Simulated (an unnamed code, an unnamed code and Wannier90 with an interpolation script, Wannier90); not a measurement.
# G0W0 band structure of MgF2 (Sellaite)

Aim: the G0W0 bands of MgF2 (Sellaite) along the symmetry lines, with the gap off the mesh.

Calculated with the unnamed code; PBE, Wannier functions and G0W0, plane waves, PAW.

Most raw output is cut from this account.

## Step 1: Set-up

Symmetry: P4_2/mnm, No. 136, tetragonal system. Conventional cell: a = 4.625 Å, b = 4.625 Å, c = 3.052 Å, α = 90.00°, β = 90.00°, γ = 90.00°. Nearest to Mg lie 6 F at 1.98 to 2.00 Å. Nearest to F lie 3 Mg at 1.98 to 2.00 Å. Farther neighbours and most contacts between anions are not listed.

The cell and positions come from the Crystallography Open Database and are kept as given unless a step says otherwise. The default PAW set here is soft_2. Its files were made with PBE.

## Step 2: PBE bands

Levels along a band path, at the cheap level, show where the edges lie and whether the meshes to come will hold them.

This step: DFT, PBE, plane waves, PAW.

Input file input.yaml:

```yaml
crystal:
  lattice:
    - [4.625, 0.0, 0.0]
    - [0.0, 4.625, 0.0]
    - [0.0, 0.0, 3.052]
  atoms:
    - { symbol: Mg, position: [0.0, 0.0, 0.0] }
    - { symbol: Mg, position: [0.5, 0.5, 0.5] }
    - { symbol: F, position: [0.303, 0.303, 0.0] }
    - { symbol: F, position: [0.197, 0.803, 0.5] }
    - { symbol: F, position: [0.697, 0.697, 0.0] }
    - { symbol: F, position: [0.803, 0.197, 0.5] }
kpoints:
  mp_grid: { grid: [4, 4, 6] }
  band_path:
    path:
      - [[0.0, 0.0, 0.0], [0.0, 0.5, 0.0], [0.5, 0.5, 0.0], [0.0, 0.0, 0.0], [0.0, 0.0, 0.5], [0.0, 0.5, 0.5], [0.5, 0.5, 0.5], [0.0, 0.0, 0.5]]
      - [[0.0, 0.5, 0.0], [0.0, 0.5, 0.5]]
      - [[0.5, 0.5, 0.0], [0.5, 0.5, 0.5]]
    npoints: 10
hamiltonian:
  xc: pbe
scf:
  occupations: { method: fermi_dirac, width: 0.02 }
  n_extra_bands: 34
output:
  eigenvalues: true
  fatbands: true
  write_density: true
  write_potential: true
  elf: true
  volumetric_format: npy
```

Launch:

```console
$ dft run input.yaml --threads 8 --pin off --max-ram 18432MiB --backend cpu --events-out ev --progress --plain --runs-dir out
```

Elapsed: 2.8 s, on 8 threads of Arm Neoverse V1, shared host; peak memory 0.5 GiB; 20 s of CPU time.

Numbers from this step:

| Quantity | Value |
| --- | --- |
| filled bands | 24 |
| gap | 7.135 eV |
| valence top at | Γ |
| conduction bottom at | Γ |
| least direct gap | 7.135 eV |

The gap is direct, at Γ.

Electrostatic potential energy in the ab plane at fractional z = 0.000, with atoms of Mg and F within 0.2 Å of it. With pseudopotentials it is smooth inside the atoms' cores, unlike the true potential.

Ten even steps from '_' (-52 eV) to '@' (11 eV), each cell a mean:
```
__..**%%@@@@@@@@@@@@@@%%++__
==**%%@@@@@@@@@@@@@@%%%%##++
%%%%@@@@@@@@@@@@##====##%%%%
@@@@@@@@@@@@@@@@++::::==%%@@
@@@@@@@@@@@@@@@@++::::==@@@@
@@@@@@@@@@@@@@@@##++++##@@@@
@@@@@@@@@@@@@@@@@@@@@@@@@@@@
@@@@@@%%**##@@@@@@@@@@@@@@@@
@@@@%%==::--##@@@@@@@@@@@@@@
@@@@##::::::**@@@@@@@@@@@@@@
%%%%%%==::==%%@@@@@@@@@@@@%%
**##%%%%##%%@@@@@@@@@@@@%%**
..--##%%@@@@@@@@@@@@@@%%**..
__..**%%@@@@@@@@@@@@@@%%==__
```
Columns run along a (4.6 Å; values clipped at the 3rd and 97th percentile), rows up along b (4.6 Å). Atoms in or near the plane, at fractional coordinates: Mg at (0.00, 0.00), F at (0.30, 0.30), F at (0.70, 0.70).

ELF in the ab plane at fractional z = 0.000, with atoms of Mg and F within 0.2 Å of it. It is the smooth field of the valence electrons, not physical close to the nuclei.

Values, 14 rows by 14 columns, each cell a mean:
```
0.33 0.38 0.15 0.01 0.02 0.01 0.01 0.06 0.20 0.31 0.26 0.08 0.23 0.38
0.31 0.20 0.04 0.02 0.02 0.01 0.04 0.30 0.57 0.70 0.70 0.42 0.13 0.23
0.05 0.02 0.02 0.02 0.02 0.02 0.11 0.55 0.77 0.80 0.80 0.77 0.42 0.08
0.02 0.02 0.02 0.02 0.01 0.03 0.20 0.67 0.79 0.63 0.60 0.80 0.70 0.26
0.03 0.01 0.01 0.01 0.02 0.03 0.17 0.64 0.78 0.64 0.63 0.80 0.70 0.31
0.02 0.01 0.03 0.07 0.09 0.07 0.07 0.40 0.72 0.78 0.79 0.77 0.57 0.20
0.01 0.06 0.22 0.41 0.48 0.35 0.12 0.11 0.40 0.64 0.67 0.55 0.30 0.06
0.04 0.28 0.60 0.77 0.79 0.74 0.51 0.12 0.07 0.17 0.20 0.11 0.04 0.01
0.08 0.45 0.75 0.78 0.69 0.75 0.74 0.35 0.07 0.03 0.03 0.02 0.01 0.01
0.09 0.50 0.79 0.72 0.49 0.69 0.79 0.48 0.09 0.02 0.01 0.02 0.02 0.02
0.04 0.31 0.73 0.79 0.72 0.78 0.77 0.41 0.07 0.01 0.02 0.02 0.02 0.01
0.18 0.11 0.34 0.73 0.79 0.75 0.60 0.22 0.03 0.01 0.02 0.02 0.04 0.15
0.37 0.30 0.11 0.31 0.50 0.45 0.28 0.06 0.01 0.01 0.02 0.02 0.20 0.38
0.24 0.37 0.18 0.04 0.09 0.08 0.04 0.01 0.02 0.03 0.02 0.05 0.31 0.33
```
Columns run along a (4.6 Å), rows up along b (4.6 Å). Atoms in or near the plane, at fractional coordinates: Mg at (0.00, 0.00), F at (0.30, 0.30), F at (0.70, 0.70).

## Step 3: Overlaps and projections on 8×8×12

This step: overlaps and projections of PBE states for Wannier90, plane waves, PAW.

input.yaml, the sections that differ from step 2:

```yaml
kpoints:
  mp_grid: { grid: [4, 4, 6] }
scf:
  occupations: { method: fixed }
  n_extra_bands: 34
output:
  wannier:
    kmesh: [8, 8, 12]
    projections: [{ species: F, l: p, shell: 2 }, { species: Mg, l: s, shell: 3 }]
    minimise: false
    seedname: w
    disentanglement: { window: [-1.77, 18.93], frozen_window: [-1.77, 11.97] }
# crystal, hamiltonian: as in step 2
```

Wall time 11 s (8 threads); peak memory 1.3 GiB; 61 s of CPU time.

## Step 4: Wannier functions by Wannier90 (F:2p Mg:3s) on 8×8×12

Localised functions give a small Hamiltonian that interpolates between mesh points at no cost.

This step: maximally localised Wannier functions from the overlaps of PBE states (plane waves, PAW).

Input file w.win:

```
num_iter = 1200
conv_tol = 1.0e-8
conv_window = 5
dis_num_iter = 4000
dis_conv_tol = 1.0e-8
dis_mix_ratio = 0.7
write_hr = true
use_ws_distance = false
num_print_cycles = 50
! dft wannier90 interface
! projections by site (counted from 0) and shell: 2 2P, 3 2P, 4 2P, 5 2P, 0 3S, 1 3S
! states of the run's bands (counted from 1): 1-32
num_bands = 32
num_wann  = 14
dis_win_min = -1.77
dis_win_max = 18.93
dis_froz_min = -1.77
dis_froz_max = 11.97
guiding_centres = true

begin unit_cell_cart
Ang
                    4.625                      0.0                      0.0
                      0.0                    4.625                      0.0
                      0.0                      0.0                    3.052
end unit_cell_cart

begin atoms_frac
Mg                       0.0                      0.0                      0.0
Mg                       0.5                      0.5                      0.5
F                      0.303                    0.303                      0.0
F                      0.197                    0.803                      0.5
F                      0.697                    0.697                      0.0
F                      0.803                    0.197                      0.5
end atoms_frac

mp_grid = 8 8 12

[... the mesh's points ...]
```

Launch:

```console
$ OMP_NUM_THREADS=1 mpirun -n 8 wannier90.x w > wannier90.x.log
```

This step gave:

| Item | Value |
| --- | --- |
| gauge-invariant spread | 13.49 Å² |
| diagonal spread | 6.06e-4 Å² |
| off-diagonal spread | 0.4572 Å² |
| total spread | 13.95 Å² |
| disentanglement steps | 362 |
| r.m.s. interpolation error | 0.003771 eV |
| r.m.s. error near the gap | 0.004648 eV |

Near the gap the model misses directly solved bands by 4.6 meV r.m.s. and by 119 meV at most in the window tested. This tests the starting bands, not the corrections carried with them.

Wannier functions, by row:

| function | x (Å) | y (Å) | z (Å) | spread (Å²) | nearest atom | distance (Å) |
| --- | --- | --- | --- | --- | --- | --- |
| 1 | 1.412 | 1.412 | 0 | 0.559 | F3 | 0.015 |
| 2 | 1.4 | 1.4 | 0 | 0.568 | F3 | 0.002 |
| 3 | 1.4 | 1.4 | 0 | 0.568 | F3 | 0.002 |
| 4 | 0.9 | 3.725 | 1.526 | 0.559 | F4 | 0.015 |
| 5 | 0.913 | 3.713 | 1.526 | 0.568 | F4 | 0.002 |
| 6 | 0.912 | 3.712 | 1.526 | 0.568 | F4 | 0.002 |
| 7 | 3.213 | 3.213 | 0 | 0.559 | F5 | 0.015 |
| 8 | 3.225 | 3.225 | 0 | 0.568 | F5 | 0.002 |
| 9 | 3.225 | 3.225 | 0 | 0.568 | F5 | 0.002 |
| 10 | 3.725 | 0.9 | 1.526 | 0.559 | F6 | 0.015 |
| 11 | 3.712 | 0.912 | 1.526 | 0.568 | F6 | 0.002 |
| 12 | 3.713 | 0.913 | 1.526 | 0.568 | F6 | 0.002 |
| 13 | 0 | 0 | 0 | 3.585 | Mg1 | 0 |
| 14 | 2.312 | 2.312 | 1.526 | 3.585 | Mg2 | 0 |

Frozen up to 9.53 eV; above it the model need not follow the bands. Electronic bands along the path, in eV, zero at the valence-band top:

| point | band 21 | band 22 | band 23 | band 24 | band 25 | band 26 |
| --- | --- | --- | --- | --- | --- | --- |
| Γ | -0.72 | -0.32 | -0.32 | 0.00 | 7.13 | 14.52 |
| halfway | -0.82 | -0.80 | -0.36 | -0.15 | 7.88 | 12.64 |
| X | -0.97 | -0.97 | -0.38 | -0.38 | 9.79 | 9.79 |
| halfway | -1.06 | -1.06 | -0.51 | -0.51 | 10.37 | 10.37 |
| M | -0.94 | -0.94 | -0.77 | -0.77 | 11.25 | 11.25 |
| halfway | -1.06 | -0.88 | -0.49 | -0.27 | 8.52 | 11.92 |
| Γ | -0.72 | -0.32 | -0.32 | 0.00 | 7.13 | 14.52 |
| halfway | -1.60 | -0.52 | -0.52 | -0.30 | 8.77 | 14.79 |
| Z | -1.15 | -1.15 | -0.85 | -0.85 | 12.57 | 12.57 |
| halfway | -0.94 | -0.94 | -0.76 | -0.76 | 13.22 | 13.22 |
| R | -0.73 | -0.73 | -0.66 | -0.66 | 13.74 | 13.74 |
| halfway | -0.71 | -0.71 | -0.57 | -0.57 | 13.92 | 13.92 |
| A | -0.61 | -0.61 | -0.48 | -0.48 | 14.13 | 14.13 |
| halfway | -0.87 | -0.76 | -0.70 | -0.69 | 13.40 | 13.68 |
| Z | -1.15 | -1.15 | -0.85 | -0.85 | 12.57 | 12.57 |
| jump to X | -0.97 | -0.97 | -0.38 | -0.38 | 9.79 | 9.79 |
| halfway | -0.92 | -0.92 | -0.47 | -0.47 | 11.30 | 11.30 |
| R | -0.73 | -0.73 | -0.66 | -0.66 | 13.74 | 13.74 |
| jump to M | -0.94 | -0.94 | -0.77 | -0.77 | 11.25 | 11.25 |
| halfway | -0.69 | -0.69 | -0.62 | -0.62 | 12.28 | 12.28 |
| A | -0.61 | -0.61 | -0.48 | -0.48 | 14.13 | 14.13 |

The same for Kohn-Sham, solved directly:

| point | band 21 | band 22 | band 23 | band 24 | band 25 | band 26 |
| --- | --- | --- | --- | --- | --- | --- |
| Γ | -0.72 | -0.32 | -0.32 | 0.00 | 7.13 | 12.29 |
| X | -0.97 | -0.97 | -0.38 | -0.38 | 9.54 | 9.54 |
| M | -0.94 | -0.94 | -0.77 | -0.77 | 11.25 | 11.25 |
| Γ | -0.72 | -0.32 | -0.32 | 0.00 | 7.13 | 12.29 |
| Z | -1.15 | -1.15 | -0.85 | -0.85 | 11.87 | 11.87 |
| R | -0.73 | -0.73 | -0.66 | -0.66 | 12.78 | 12.78 |
| A | -0.61 | -0.61 | -0.48 | -0.48 | 13.35 | 13.35 |
| Z | -1.15 | -1.15 | -0.85 | -0.85 | 11.87 | 11.87 |
| X | -0.97 | -0.97 | -0.38 | -0.38 | 9.54 | 9.54 |
| R | -0.73 | -0.73 | -0.66 | -0.66 | 12.78 | 12.78 |
| M | -0.94 | -0.94 | -0.77 | -0.77 | 11.25 | 11.25 |
| A | -0.61 | -0.61 | -0.48 | -0.48 | 13.35 | 13.35 |

## Step 5: G0W0 at every point of the mesh: 4×4×6 mesh, 272 empty bands, screening to 150 eV

Now the one-shot GW correction: screening in the RPA, then the self-energy of the levels asked for.

This step: G0W0 on PBE, plane waves, PAW.

input.yaml, the sections that differ from step 3:

```yaml
scf:
  occupations: { method: fixed }
gw:
  n_empty_bands: 272
  ecut_chi: 150.0
  qp_bands: [v12, c2]
  screening: { model: contour_deformation }
# crystal, kpoints, hamiltonian: as in step 3
# output: removed
```

Launch:

```console
$ dft run input.yaml --threads 8 --pin off --max-ram 18432MiB --backend cpu --events-out ev --progress --plain --runs-dir out
```

Wall time 4.3 min (8 threads); peak memory 1.4 GiB; 33 min of CPU time.

This step gave:

| Item | Value |
| --- | --- |
| bands summed | 296 |
| RPA ε∞ on this mesh (eigenvalues) | 1.932, 1.932, 1.964 |
| plane waves in the screening matrix | 267 |
| q-points in the mesh | 96 |
| G0W0 gap on the mesh | 11.31 eV |
| k of the valence top | 0, 0, 0 |
| k of the conduction bottom | 0, 0, 0 |
| starting gap on the mesh | 7.135 eV |
| Z at the valence top | 0.8167 |
| Z at the conduction bottom | 0.8940 |
| least direct G0W0 gap on the computed points | 11.31 eV |

The gap on the mesh goes from 7.13 eV to 11.31 eV, a correction of +4.18 eV. Between the two edge states, bare exchange in place of the xc potential would open the gap by 12.67 eV, and correlation takes back 8.49 eV.

## Step 6: Interpolating the corrections

A script adds the corrections, carried to the Wannier functions and back, to the PBE levels, along the path and on a 13×13×18 mesh.

| Item | Value |
| --- | --- |
| G0W0 gap over the zone | 11.31 eV |
| valence top at | Γ |
| conduction bottom at | Γ |
| starting gap over the zone | 7.135 eV |
| least direct G0W0 gap | 11.31 eV |
| G0W0 gap on the mesh | 11.31 eV |
| valence width, start | 4.057 eV |
| valence width, G0W0 | 4.523 eV |
| gap by a rigid shift | 11.31 eV |

Levels solved directly plus the interpolated quasiparticle correction. Limits: finite bands, cutoff and mesh. Quasiparticle bands along the path, in eV, zero at the valence-band top of each set:

| point | band 21 | band 22 | band 23 | band 24 | band 25 |
| --- | --- | --- | --- | --- | --- |
| Γ | -0.72 | -0.30 | -0.30 | 0.00 | 11.31 |
| halfway | -0.90 | -0.81 | -0.36 | -0.17 | 12.15 |
| X | -1.03 | -1.03 | -0.42 | -0.42 | 14.00 |
| halfway | -1.14 | -1.14 | -0.59 | -0.59 | 14.52 |
| M | -1.03 | -1.03 | -0.92 | -0.92 | 15.78 |
| halfway | -1.21 | -0.91 | -0.53 | -0.31 | 12.87 |
| Γ | -0.72 | -0.30 | -0.30 | 0.00 | 11.31 |
| halfway | -1.78 | -0.56 | -0.56 | -0.37 | 13.14 |
| Z | -1.38 | -1.38 | -1.00 | -1.00 | 16.46 |
| halfway | -1.11 | -1.11 | -0.89 | -0.89 | 16.78 |
| R | -0.82 | -0.82 | -0.78 | -0.78 | 17.42 |
| halfway | -0.83 | -0.83 | -0.65 | -0.65 | 17.57 |
| A | -0.72 | -0.72 | -0.53 | -0.53 | 17.99 |
| halfway | -1.04 | -0.88 | -0.82 | -0.81 | 16.98 |
| Z | -1.38 | -1.38 | -1.00 | -1.00 | 16.46 |
| jump to X | -1.03 | -1.03 | -0.42 | -0.42 | 14.00 |
| halfway | -1.00 | -1.00 | -0.55 | -0.55 | 15.24 |
| R | -0.82 | -0.82 | -0.78 | -0.78 | 17.42 |
| jump to M | -1.03 | -1.03 | -0.92 | -0.92 | 15.78 |
| halfway | -0.82 | -0.82 | -0.69 | -0.69 | 16.71 |
| A | -0.72 | -0.72 | -0.53 | -0.53 | 17.99 |

The same for PBE:

| point | band 21 | band 22 | band 23 | band 24 | band 25 |
| --- | --- | --- | --- | --- | --- |
| Γ | -0.72 | -0.32 | -0.32 | 0.00 | 7.13 |
| X | -0.97 | -0.97 | -0.38 | -0.38 | 9.54 |
| M | -0.94 | -0.94 | -0.77 | -0.77 | 11.25 |
| Γ | -0.72 | -0.32 | -0.32 | 0.00 | 7.13 |
| Z | -1.15 | -1.15 | -0.85 | -0.85 | 11.87 |
| R | -0.73 | -0.73 | -0.66 | -0.66 | 12.78 |
| A | -0.61 | -0.61 | -0.48 | -0.48 | 13.35 |
| Z | -1.15 | -1.15 | -0.85 | -0.85 | 11.87 |
| X | -0.97 | -0.97 | -0.38 | -0.38 | 9.54 |
| R | -0.73 | -0.73 | -0.66 | -0.66 | 12.78 |
| M | -0.94 | -0.94 | -0.77 | -0.77 | 11.25 |
| A | -0.61 | -0.61 | -0.48 | -0.48 | 13.35 |

Minima of the lowest conduction band, from levels solved directly at the displaced points, plus the interpolated correction; masses are left empty at degenerate points, on flat bands and where the interpolated correction rules the curvature; G0W0 masses are rough. Conduction valleys, by row:

| point | k (reciprocal lattice) | valleys in the zone | G0W0 level above the valence top (eV) | PBE level above the valence top (eV) | G0W0 principal masses (m_e) | PBE principal masses (m_e) |
| --- | --- | --- | --- | --- | --- | --- |
| Γ | 0.000 0.000 0.000 | 1 | 11.31 | 7.135 | 0.450 0.483 0.483 | 0.514 0.539 0.539 |

Second differences of levels solved directly at the displaced points, plus the interpolated correction, at the quasiparticle band edges; no spin-orbit coupling; left empty where the band is flat or the interpolated correction rules the curvature. Effective masses, by row:

| carrier | point | Cartesian direction | band | PBE mass (m_e) | G0W0 mass (m_e) |
| --- | --- | --- | --- | --- | --- |
| hole | Γ | 100 | 24 | 2.828 | 2.343 |
| hole | Γ | 010 | 24 | 2.828 | 2.343 |
| hole | Γ | 001 | 24 | 3.363 | 2.766 |
| hole | Γ | 110 | 24 | 2.84 | 2.352 |
| hole | Γ | 111 | 24 | 2.985 | 2.468 |
| electron | Γ | 100 | 25 | 0.539 | 0.482 |
| electron | Γ | 010 | 25 | 0.539 | 0.482 |
| electron | Γ | 001 | 25 | 0.514 | 0.45 |
| electron | Γ | 110 | 25 | 0.539 | 0.482 |
| electron | Γ | 111 | 25 | 0.53 | 0.471 |

Corrections by starting level (eV, on the run's own energy scale, so only their differences matter):

| start | correction |
| --- | --- |
| -3.33 | −3.09 |
| -2.92 | −3.06 |
| -2.40 | −2.98 |
| -2.10 | −3.01 |
| -1.89 | −2.94 |
| -1.59 | −2.88 |
| -1.41 | −2.82 |
| -1.32 | −2.83 |
| -1.18 | −2.80 |
| -0.87 | −2.87 |
| -0.72 | −2.70 |
| -0.57 | −2.78 |
| -0.42 | −2.76 |
| -0.22 | −2.74 |
| 7.88 | +1.57 |
| 9.54 | +1.75 |
| 11.73 | +1.91 |
| 13.35 | +2.03 |

## Step 7: Summary of results

```
PBE gap                             : 7.13 eV
G0W0 gap over the zone              : 11.31 eV, direct
least direct G0W0 gap, in the model : 11.31 eV
GW settings                         : 4×4×6 mesh, 272 empty bands, screening to 150 eV
known limits                        : not at the basis limit
```

The Wannier model follows the PBE bands to 5 meV r.m.s. near the gap, and misses by up to 119 meV in the window tested, so levels away from the edges are rougher. The G0W0 gap over the zone is 11.31 eV, direct, from Γ to Γ; on the mesh alone it is 11.31 eV, nearly the same. The valence width in the model goes from 4.06 eV to 4.52 eV. At the band edge the lightest electron mass is 0.51 m_e at the start and 0.45 m_e in G0W0; the G0W0 masses rest on corrections from the 4×4×6 mesh alone and are rough. Bands and cutoff are finite, so the gap is not at the basis limit. The miss can reach some tenths of an eV and take either sign; the mesh is an error of its own. Above the frozen window of the model the interpolated levels need not meet the computed ones, even at points of the mesh.

[Paths, hosts, dates, memory and timing lines, banners, echoed tables and standing remarks are left out of the program output.]

[Logs are printed without paths, hosts, clocks, repeated set-up lines and the standing remarks that a program may print on its own settings, such as how far it seeks lower states.]

[Runs of the session that timed out or met a known fault of the program may be left out.]

[Hosts, paths, dates, database ids (printed as entryN), source tags and the programs' standing remarks are cut or masked in the printed files.]
